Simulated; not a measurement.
## AlNi (Pm-3m): free strain along [111] against strain, fitted and tested on a withheld row

The database entry behind the starting cell differs from later determinations by our own check (about 0.2 % short), so it need not match the best structure at ambient conditions.

System: AlNi (Pm-3m), 1 Al and 1 Ni in the cell. From the study “AlNi (Pm-3m): modes against biaxial strain in the (111) plane”.

Method: DFT LDA, scalar-relativistic, plane waves, PAW; PAW set soft_1. Settings shared by all rows: cutoff 420 eV. The runs are without spin polarisation, although the cell has an odd electron count. The PAW files were made for PBE; the program adapts parts of them to the functional of the run, but their partial waves stay those of PBE, an approximation that was not tested in this session. Only the zone centre was solved, so an instability at another wavevector cannot show here.

Stress is positive in compression; energies are extrapolated to zero smearing, and E0 is that at rest; the edges not held and the atoms are relaxed in each cell; all runs use 16×16×16 k points and Methfessel-Paxton smearing of 0.2 eV.

Results; the value marked ? is withheld:

| strain (%) | free strain along [111] (%) |
| --- | --- |
| -4 | 2.702 |
| -3 | 1.905 |
| -2 | 1.205 |
| -1 | 0.574 |
| 0 | 0.000 |
| 1 | -0.520 |
| 2 | -0.985 |
| 3 | -1.399 |
| 4 | ? |

**Question.** Choose a law, fit it, and give the withheld free strain along [111] (strain = 4 %).

**Law.** A free edge answers a strain in proportion at first, so a cubic holds the ratio and its change. In symbols, y = c0 + c1 x + c2 x² + c3 x³, both in %, with free strain along [111] in %.

**Fit.** Least squares on 8 rows gives c0 = -0.0028918, c1 = -0.54189, c2 = 0.02871 and c3 = -0.0011616.

| strain (%) | computed | fit | computed − fit |
| --- | --- | --- | --- |
| -4 | 2.702 | 2.6984 | 0.0036 |
| -3 | 1.905 | 1.9125 | -0.0075 |
| -2 | 1.205 | 1.2050 | 0.0000 |
| -1 | 0.574 | 0.5689 | 0.0051 |
| 0 | 0.000 | -0.0029 | 0.0029 |
| 1 | -0.520 | -0.5172 | -0.0028 |
| 2 | -0.985 | -0.9811 | -0.0039 |
| 3 | -1.399 | -1.4015 | 0.0025 |

At zero strain the ratio is −c1 = 0.542, the biaxial relaxation ratio of this plane.

**Prediction.** At strain = 4 % the law predicts -1.7854 %. The computed value is -1.772 %, 0.0134 above the prediction (0.8 % of it). The row lies beyond the fitted rows, so this is an extrapolation. The miss is 3.3 times the rms residual of the fit, 0.0041.

Measured cost of this study's runs, whether or not they are used above (LDA, AlNi, 2 atoms, cutoff 420 eV), all on 4 threads of Arm Neoverse V2, shared host:

| run | k-mesh | runs | wall time |
| --- | --- | --- | --- |
| cell relaxation | 8×8×8 | 1 | 1.1 s |
| cell relaxation | 14×14×14 | 1 | 2.4 s |
| cell relaxation | 16×16×16 | 9 | 2.7 to 10 s each |
| DFPT phonons | 16×16×16 | 9 | 7.7 to 20 s each |

[Hosts, paths, dates, database ids (printed as entryN), source tags and the programs' standing remarks are cut or masked in the printed files.]
